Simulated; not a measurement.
# V_F in BaLiF3 (Pm-3m): charge-transition levels and formation energies

Aim: at which Fermi levels does V_F in BaLiF3 (Pm-3m) change its charge? The model is a cell of 80 host atoms with 1 F taken out.

Method: place-levels on LDA runs: charge-transition levels and formation energies with image-charge correction and potential alignment at the atomic sites.

## (1) Starting point

The cell holds 79 atoms: 16 Ba, 16 Li and 47 F. Cell: a = 10.997 Å, b = 10.997 Å, c = 10.997 Å, α = 60.0°, β = 60.0°, γ = 60.0°. It derives from BaLiF3 (space group Pm-3m). Nearest the centre at fractional (0.500, 0.250, 0.750): Li53 at 1.94 Å, Li14 at 1.94 Å, F57 at 2.75 Å, F59 at 2.75 Å, Ba52 at 2.75 Å, F56 at 2.75 Å, Ba70 at 2.75 Å, F58 at 2.75 Å.

As a file:

```xyz
79
Lattice="0.0000 7.7760 7.7760 7.7760 0.0000 7.7760 7.7760 7.7760 0.0000" Properties=species:S:1:pos:R:3 pbc="T T T"
Ba    0.0000    0.0000    0.0000
Ba    3.8880    3.8880    3.8880
Li    1.9440    1.9440    1.9440
Li    5.8320    5.8320    5.8320
F     3.8880    1.9440    1.9440
F     0.0000    1.9440    1.9440
F     1.9440    1.9440    0.0000
F     1.9440    1.9440    3.8880
F     1.9440    0.0000    1.9440
F     1.9440    3.8880    1.9440
Ba    3.8880    3.8880    0.0000
Ba    7.7760    7.7760    3.8880
Li    5.8320    5.8320    1.9440
Li    9.7200    9.7200    5.8320
F     7.7760    5.8320    1.9440
F     3.8880    5.8320    1.9440
F     5.8320    5.8320    0.0000
F     5.8320    5.8320    3.8880
F     5.8320    3.8880    1.9440
F     5.8320    7.7760    1.9440
Ba    3.8880    0.0000    3.8880
Ba    7.7760    3.8880    7.7760
Li    5.8320    1.9440    5.8320
Li    9.7200    5.8320    9.7200
F     7.7760    1.9440    5.8320
F     3.8880    1.9440    5.8320
F     5.8320    1.9440    3.8880
F     5.8320    1.9440    7.7760
F     5.8320    0.0000    5.8320
F     5.8320    3.8880    5.8320
Ba    7.7760    3.8880    3.8880
Ba   11.6640    7.7760    7.7760
Li    9.7200    5.8320    5.8320
Li   13.6080    9.7200    9.7200
F    11.6640    5.8320    5.8320
F     7.7760    5.8320    5.8320
F     9.7200    5.8320    3.8880
F     9.7200    5.8320    7.7760
F     9.7200    3.8880    5.8320
F     9.7200    7.7760    5.8320
Ba    0.0000    3.8880    3.8880
Ba    3.8880    7.7760    7.7760
Li    1.9440    5.8320    5.8320
Li    5.8320    9.7200    9.7200
F     3.8880    5.8320    5.8320
F     0.0000    5.8320    5.8320
F     1.9440    5.8320    3.8880
F     1.9440    5.8320    7.7760
F     1.9440    3.8880    5.8320
F     1.9440    7.7760    5.8320
Ba    3.8880    7.7760    3.8880
Ba    7.7760   11.6640    7.7760
Li    5.8320    9.7200    5.8320
Li    9.7200   13.6080    9.7200
F     3.8880    9.7200    5.8320
F     5.8320    9.7200    3.8880
F     5.8320    9.7200    7.7760
F     5.8320    7.7760    5.8320
F     5.8320   11.6640    5.8320
Ba    3.8880    3.8880    7.7760
Ba    7.7760    7.7760   11.6640
Li    5.8320    5.8320    9.7200
Li    9.7200    9.7200   13.6080
F     7.7760    5.8320    9.7200
F     3.8880    5.8320    9.7200
F     5.8320    5.8320    7.7760
F     5.8320    5.8320   11.6640
F     5.8320    3.8880    9.7200
F     5.8320    7.7760    9.7200
Ba    7.7760    7.7760    7.7760
Ba   11.6640   11.6640   11.6640
Li    9.7200    9.7200    9.7200
Li   13.6080   13.6080   13.6080
F    11.6640    9.7200    9.7200
F     7.7760    9.7200    9.7200
F     9.7200    9.7200    7.7760
F     9.7200    9.7200   11.6640
F     9.7200    7.7760    9.7200
F     9.7200   11.6640    9.7200
```

Screening for the image-charge correction: ε∞ = 2.74, ε0 = 12.77, computed on the host (DFPT, LDA).

The cell's shortest repeat is 11.0 Å.

## (2) What was run first

A transition level is the Fermi level at which two charge states cost the same, so each charge needs its own total energy, at its own relaxed structure.

The atoms start from small random displacements, which break the site symmetry. Forces are taken at one point at (¼, ¼, ¼). The cell holds 1 electron more than the neutral one, with a uniform background that keeps it neutral on the whole.

One state's input; the others differ in charge, spin, start and seed, and in occupations where the table says so.

Contents of qm1.relax/input.yaml:

```yaml
crystal:
  lattice:
    - [0.0, 3.88799161, 3.88799161]
    - [3.88799161, 0.0, 3.88799161]
    - [3.88799161, 3.88799161, 0.0]
  atoms:
    - { symbol: Ba, position: [0.0, 0.0, 0.0] }
    - { symbol: Ba, position: [0.5, 0.5, 0.5] }
    - { symbol: Li, position: [0.25, 0.25, 0.25] }
    - { symbol: Li, position: [0.75, 0.75, 0.75] }
    - { symbol: F, position: [0.0, 0.5, 0.5] }
    - { symbol: F, position: [0.5, 0.0, 0.0] }
    - { symbol: F, position: [0.0, 0.0, 0.5] }
    - { symbol: F, position: [0.5, 0.5, 0.0] }
    - { symbol: F, position: [0.0, 0.5, 0.0] }
    - { symbol: F, position: [0.5, 0.0, 0.5] }
  supercell: [2, 2, 2]
  defects: [{ vacancy: 54 }]
total_charge: -1
basis:
  ecutwfc: 420
  xc_grid: 2
hamiltonian:
  xc: lda
kpoints:
  mp_grid: { grid: [1, 1, 1], shift: [0.25, 0.25, 0.25] }
scf:
  occupations: { method: fixed }
  max_iter: 80
output:
  forces: true
  charged_corrections: { epsilon: 2.74, static_epsilon: 12.77 }
relax:
  f_tol: 0.01
  max_steps: 80
  random_displacement: { seed: 1656 }
checkpoint:
  write: "../qm1.relax.run"
  compress: false
  write_wavefunctions: true
  write_every: 100000
```

Command:

```
dft run input.yaml --threads 4 --pin off --max-ram 6594MiB --backend cpu --events-out ev --progress --plain --runs-dir out
```

The run of this state that the levels use, under LDA:

Contents of qm1.point/input.yaml:

```yaml
crystal:
  checkpoint: "../qm1.relax.run"
  host: checkpoint
total_charge: -1
basis:
  ecutwfc: 420
  xc_grid: 2
hamiltonian:
  xc: lda
kpoints:
  mp_grid: { grid: [1, 1, 1], shift: [0.25, 0.25, 0.25] }
scf:
  occupations: { method: fixed }
  max_iter: 80
output:
  forces: true
  eigenvalues: true
  charged_corrections:
    epsilon: 2.74
    static_epsilon: 12.77
    defect_position: [0.5, 0.25, 0.75]
  eigenstates: { localisation: true }
  populations: true
  band_densities: [{ bands: [v1, v1] }, { bands: [c1, c1] }]
  write_density: true
  write_potential: true
  volumetric_format: npy
  elf: true
checkpoint:
  write: "../qm1.point.run"
  compress: false
  write_wavefunctions: false
  write_every: 100000
```

Relaxations under LDA at one point at (¼, ¼, ¼); times on 4 threads of Arm Neoverse V1, shared host:

```
charge  moment (μB)  occupations    outcome  steps  largest displacement against the far atoms (Å)     time
    −1            0        fixed  converged      6                                            0.05  1.9 min
     0            1        fixed  converged      7                                            0.08  3.8 min
    +1            0        fixed  converged      5                                            0.16     91 s
```

Single points under LDA at one point at (¼, ¼, ¼); times on 4 threads of Arm Neoverse V1, shared host:

```csv
charge,moment (μB),occupations,outcome,time
−1,0,fixed,converged,42 s
0,1,fixed,converged,87 s
+1,0,fixed,converged,37 s
```

Distances (Å) from the ideal centre to the nearest atoms after relaxation with LDA:

| charge | moment (μB) | 1. | 2. | 3. | 4. | 5. | 6. |
| --- | --- | --- | --- | --- | --- | --- | --- |
| −1 | 0 | Li 1.93 | Li 1.93 | Ba 2.70 | Ba 2.70 | Ba 2.71 | Ba 2.71 |
| 0 | 1 | Li 2.02 | Li 2.02 | F 2.73 | F 2.74 | F 2.74 | F 2.74 |
| +1 | 0 | Li 2.09 | Li 2.11 | F 2.61 | F 2.61 | F 2.61 | F 2.62 |

## (3) Levels against the band edges, LDA

A charged cell interacts with its images and the background, and its potential has another zero than the host's. place-levels removes the first by a point-charge model, screened by the static dielectric constant since the ions have relaxed around the charge, and the second by comparing potentials at atoms far from the defect.

The host is a run of the defect-free crystal in the same cutoffs, grids and k-points, so that basis and sampling errors cancel in part in the differences. Chemical potentials are energies per atom of F (F2 molecule), run with the same functional and cutoff.

Contents of levels.point.yaml:

```yaml
host:
  run: host.point.run
states: [qm1.point.run, q0_M1.point.run, qp1.point.run]
geometry_from:
  qm1.point.run: qm1.relax.run
  q0_M1.point.run: q0_M1.relax.run
  qp1.point.run: qp1.relax.run
chemical_potentials:
  F:
    energy: -790.693682
    dataset: <sha256 of the dataset>
```

Command:

```
dft place-levels levels.point.yaml -- --threads 4 --pin off --max-ram 6594MiB
```

Numbers of over 12 decimals in the logs are rounded to 6 here.

The program printed:

```text
[... repeated set-up lines and file paths are left out, and long positions are rounded to six places ...]
(+1/0) 5.833 eV above the valence edge, 0.827 eV under the conduction edge
(0/-1) 6.558 eV above the valence edge, 0.101 eV under the conduction edge
formation energy of charge +1: +1.131 eV with the Fermi level at the valence edge
formation energy of charge 0: +6.964 eV with the Fermi level at the valence edge
formation energy of charge -1: +13.523 eV with the Fermi level at the valence edge
  edges by lda of host.levels_from (<dir>), its mesh sampled to repeats of 11.00 Å (the valence edge +0.016 eV and the conduction edge -0.205 eV from those of the host's own run), gap 6.660 eV; the host is sampled to repeats of 11.00 Å
  the defect's cells are sampled to repeats of 11.00 Å, like sampling
  charge +1: -133167.9400 eV with its correction of +0.074 eV, at epsilon 12.77, aligned at sites: -0.0922 eV, mean over 27 atomic sites at or beyond 5.50 Å from the defect at [0.5000, 0.2500, 0.7500], with +0.002528 for the charge's moments and without [...]
  charge 0: +0.000 eV for its dipole among its images, +0.000 omitted
  charge -1: -133144.7242 eV with its correction of +0.242 eV, at epsilon 12.77, aligned at sites: -0.0756 eV, mean over 27 atomic sites at or beyond 5.50 Å from the defect at [0.5000, 0.2500, 0.7500], with -0.001158 for the charge's moments and without [...]
  of states[2] (qp1.point.run): how wide its charge is, is not read beside other atoms or cores, and a band state would take no correction. [...]
  of states[0] (qm1.point.run): how wide its charge is, is not read beside other atoms or cores, and a band state would take no correction. [...]
Finding the band edges on the unit cell
Warning: crystal.symmetry: narrowed to the stabiliser of the k-point mesh — unitary ops 96 → 24; [...]
scf.lower_state_search is light: the run mostly follows only what its SCF or, in some runs, a test of equal spin channels shows. [...]
Engine: dft, aarch64-unknown-linux-gnu
Pseudopotentials: kind: paw
Pseudopotential: Ba, paw, valence charge 10, recommended cutoff 420 eV (normal), Ba.paw, content sha256 <sha256 of the dataset>
Pseudopotential: Li, paw, valence charge 3, recommended cutoff 420 eV (normal), Li.paw, content sha256 <sha256 of the dataset>
Pseudopotential: F, paw, valence charge 7, recommended cutoff 420 eV (normal), F.paw, content sha256 <sha256 of the dataset>
Functional definition: SPW92
  name "SPW92"
  cite "Dirac, Proc. Camb. Phil. Soc. 26, 376 (1930) doi:10.1017/S0305004100016108"
  cite "Slater, Phys. Rev. 81, 385 (1951) doi:10.1103/PhysRev.81.385"
  cite "Perdew & Wang, Phys. Rev. B 45, 13244 (1992) doi:10.1103/PhysRevB.45.13244"
  exchange = slater_x
  correlation = pw_c
Crystal: 10 atoms, lattice volume = 117.545 Å³
Basis set: ecut = 420 eV, 2277 PW (Γ), exchange–correlation on 80×80×80 points (8 copies of the dense FFT grid, shifted against one another)
Bands: 44, of which v1, the nominal top of the filled ones, is band 34 counted from 1 (33 counted from 0)
Symmetry: 24 space group operations
k-points: 4 of 8
Non-local potential: Ba, projectors of the file, l = 0: 3, l = 1: 2, l = 2: 2, l = 3: 2
Non-local potential: Li, projectors of the file, l = 0: 3, l = 1: 2, l = 2: 1
Non-local potential: F, projectors of the file, l = 0: 2, l = 1: 2, l = 2: 1
PAW form: soft (Blöchl's): semilocal exchange-correlation on the pseudo side does not see the compensation charge
PAW frozen core: Ba, regenerated for the run's functional, and the local potential with it (the file was generated under x = pbe(κ = 0.804, μ = 0.219515), c = pbe(β = 0.066725))
PAW frozen core: F, regenerated for the run's functional, and the local potential with it (the file was generated under x = pbe(κ = 0.804, μ = 0.219515), c = pbe(β = 0.066725))
PAW one-centre angular grid: Ba, 194 points (default); XC on 64 Gauss nodes
PAW one-centre angular grid: Li, 110 points (default); XC on 64 Gauss nodes
PAW one-centre angular grid: F, 110 points (default); XC on 64 Gauss nodes
Initial density: superposition of atomic densities (neutral atoms: chi_scale 0, normalization atom), corrected by the library's trained network
Initial wavefunctions: pseudopotential atomic-orbital guess
Functional: x = slater, c = lda
SCF iter   1: F=—  HF=-16744.394102 eV  |F-HF|=—  |Δ(HF+E_count)|=         —  Δρ=1.96e-2  dr2=3.08e-1  ethr=1.77e-3  ⟨swp⟩=5.2  Hψ=621  notcnv=0  defer=30
all-band conjugate gradients solve this SCF's bands
preconditioner: auto → Resta (q_TF=auto, 2.490 Å⁻¹)  ε∞=3.6  [insulator: Δε(μ)=6.582 eV  Ē_g=17.051 eV  n_scr=26 (ndim 8)  ℏωp=27.4 eV  f_vac=0.000  ε∞_Penn≈3.6]
SCF iter   2: F=—  HF=-16744.298325 eV  |F-HF|=—  |Δ(HF+E_count)|=   9.58e-2  Δρ=4.89e-3  dr2=7.69e-3  ethr=4.53e-4  ⟨swp⟩=2.8  Hψ=343  notcnv=0  defer=31
SCF iter   3: F=—  HF=-16744.294959 eV  |F-HF|=—  |Δ(HF+E_count)|=   3.37e-3  Δρ=2.06e-3  dr2=2.47e-3  ethr=1.13e-5  ⟨swp⟩=2.0  Hψ=302  notcnv=0  defer=32
SCF iter   4: F=—  HF=-16744.294290 eV  |F-HF|=—  |Δ(HF+E_count)|=   6.68e-4  Δρ=9.01e-4  dr2=4.74e-4  ethr=3.63e-6  ⟨swp⟩=1.0  Hψ=158  notcnv=0  defer=31
SCF iter   5: F=—  HF=-16744.294092 eV  |F-HF|=—  |Δ(HF+E_count)|=   1.98e-4  Δρ=1.94e-4  dr2=2.37e-5  ethr=6.97e-7  ⟨swp⟩=2.0  Hψ=166  notcnv=0  defer=25
SCF iter   6: F=—  HF=-16744.294083 eV  |F-HF|=—  |Δ(HF+E_count)|=   8.62e-6  Δρ=2.14e-5  dr2=2.88e-7  ethr=3.48e-8  ⟨swp⟩=2.8  Hψ=246  notcnv=0  defer=21
SCF iter   7: F=-16744.294083 eV  HF=-16744.294083 eV  |F-HF|=1.34e-9  |Δ(HF+E_count)|=   1.95e-7  Δρ=1.55e-6  dr2=2.33e-9  ethr=1.47e-10  ⟨swp⟩=12.2  Hψ=852  notcnv=0
SCF 1 converged in 7 iterations: F = -16744.294083 eV  dr2 = 2.33e-9
  greatest PAW one-centre occupation: 1.000 electrons in one spin orbital (limit 2), on the Li atom at site 3 (counted from 0), in its partial waves of l = 0
NSCF: frozen V_eff on 32 k-points
NSCF: frozen V_eff on 32 k-points
[...]
SCF converged after 7 iterations
Free energy (F): -16744.294083 eV
Harris-Foulkes:  -16744.294083 eV  (|F-HF|=1.34e-9)
Internal energy: -16744.294083 eV  (E = F + TS)
E sigma→0 (E₀):  -16744.294083 eV
Fermi energy:    5.396402 eV
--- Per-component energies (eV) ---
  E_band       = -255.436760
  E_kinetic    = 1625.778875
  E_local      = -3663.544307  (includes V_loc(G=0)·N_el)
  E_nonlocal   = 509.211703
  E_hartree    = 1346.491259
  E_xc         = -831.844737
  E_vxc        = -916.703659  (∫ρ·V_xc dr)
  E_paw        = -11278.142985  (= ΣΔE_a)
  E_vpaw       = -503.175391  (= ΣTr[D̂ρ^β])
  E_aug_tail   = 0.012113  (compensation charges beyond the density's cutoff)
  E_ewald      = -4453.500546
  E_core_change = 1.244542  (= ΣΔE_core)
  E_smearing   = -0.000000  (= −TS)
  E_closure    = 0.000000  (closes the sum)
  Σ components = -16744.294083   (vs F -16744.294083, Δ=0.00e0)
  [band-id]    e_kinetic+e_local+e_nonlocal+2·e_hartree+e_vxc+e_vpaw+e_augmentation_tail = -255.438149   (vs E_band -255.436760, Δ=-1.39e-3)
--- Band table (eV) ---
  k-point 0: bands = ["-34.0657", "-34.0588", "-17.8241", "-17.3509", [... 36 left out ...] "15.7195", "15.7195", "15.7692", "17.2643"]
  k-point 1: bands = ["-34.0627", "-34.0617", "-17.5742", "-17.5069", [... 36 left out ...] "15.8181", "15.9689", "16.0879", "16.1328"]
  [... further k-points left out ...]
  band table: 44 of 44 bands, residual norms ≤ 1.0e-3 eV; checked for missing levels (by up to 5 random probe vectors, on a GPU possibly others besides, in at most 1 round, or by a solve in the whole basis): settled at every k-point
Analysis tables were printed to stdout; those that stand in <dir> are files there too
```

Run time: 11 s. Hardware: 4 threads of Arm Neoverse V1, shared host.

Reading the cycles: dr2 is the Hartree energy of the density residual (eV), the measure of convergence; HF is the Harris–Foulkes estimate of the energy, which meets the free energy F at convergence.

Levels between the charges placed, in eV above the valence top:

```
     gap (eV)  (+1/0)  (0/−1)
LDA      6.66    5.83    6.56
```

Corrections by state:

```csv
charge,moment (μB),image terms and alignment (eV),band filling (eV),ε used,"over the lowest of its charge, as the program ranks them, band filling apart (eV)"
+1,0.0,0.074,-,12.77,0.000
0,1.0,0.000,-,-,0.000
−1,0.0,0.242,-,12.77,0.000
```

From the program's caveats on the states, each cut to its opening words:

- charge +1, −1: how wide its charge is, is not read beside other atoms or cores, and a band state would take no correction
- charge +1: its alignment with the host at atomic sites is doubtful: the mean over the far sites moves by -0.0722 eV from their farther parts to their nearer, more than [...]

Chemical potentials of the elements' reference phases, run alike. Formation energy by charge state (elemental references; gap 6.66 eV):

| charge | at valence top (eV) | at conduction bottom (eV) | correction included (eV) |
| --- | --- | --- | --- |
| +1 | 1.13 | 7.79 | 0.07 |
| 0 | 6.96 | 6.96 | 0.00 |
| −1 | 13.52 | 6.86 | 0.24 |

| Fermi level (eV) | lowest formation energy (eV) |
| --- | --- |
| 0.00 | 1.13 |
| 0.60 | 1.74 |
| 1.21 | 2.34 |
| 1.81 | 2.95 |
| 2.42 | 3.55 |
| 3.02 | 4.16 |
| 3.64 | 4.77 |
| 4.24 | 5.37 |
| 4.84 | 5.98 |
| 5.45 | 6.58 |
| 6.05 | 6.96 |
| 6.66 | 6.86 |

The lowest state changes at 5.83 eV (+1/0) and 6.56 eV (0/−1) above the valence top.

## (4) What came out

```yaml
gap_of_the_host: 6.66 eV (LDA)
level_plus_1_over_0: 5.83 eV above the valence top
level_0_minus_1: 6.56 eV above the valence top
lowest_of_the_charges_placed_just_above_the_valence_top_0p02_ev: +1
lowest_of_the_charges_placed_just_below_the_conduction_bottom_0p02_ev: −1
lowest_formation_energy_at_mid_gap_of_the_charges_run_elemental_references: 4.46 eV
```

**Reading.** Of the charges placed (−1, 0 and +1), the lowest changes at 5.83 eV (+1/0) and 6.56 eV (0/−1) above the valence top, in a gap of 6.66 eV. (0/−1) lies nearer to a band edge than the share of the finite-size correction in it (0.24 eV), and that correction holds for a localised charge alone. (0/−1) lies 0.10 eV from a band edge, less than the doubt on such levels. Charges above +1 and below −1 were not placed, so these runs say nothing of levels that involve them. States placed: +1 at 0 μB; 0 at 1 μB; −1 at 0 μB. Other spin states or structures, where not listed, weren't placed. Charge −1 ran without spin polarisation alone, with filled and empty levels under 1 eV apart; a triplet, if lower, would move its levels. The program doubts the alignment of potentials for at least one state, a sign that the cell is small. Keep in mind: one k-point off the zone centre stands for the whole zone; LDA makes the gap too small and tends to spread out bound carriers; where a gas molecule sets a chemical potential or the host's formation energy, its binding is uncorrected; spin–orbit coupling, which can matter with heavy atoms, is left out.

[Logs are printed without paths, hosts, clocks, repeated set-up lines and the standing remarks that a program may print on its own settings, such as how far it seeks lower states.]

[Hosts, paths, dates, database ids (printed as entryN), source tags and the programs' standing remarks are cut or masked in the printed files.]

[Where a table of states has a column of steps, it counts the stored structures, which are thinned; the runs took as many ionic steps or more.]

[A defect's name tells the site on which it was built; relaxed atoms can leave that site.]

[For some hosts the program warned that the k-mesh of the response run may be too coarse for force constants and the static dielectric constant; such warnings are not shown here.]
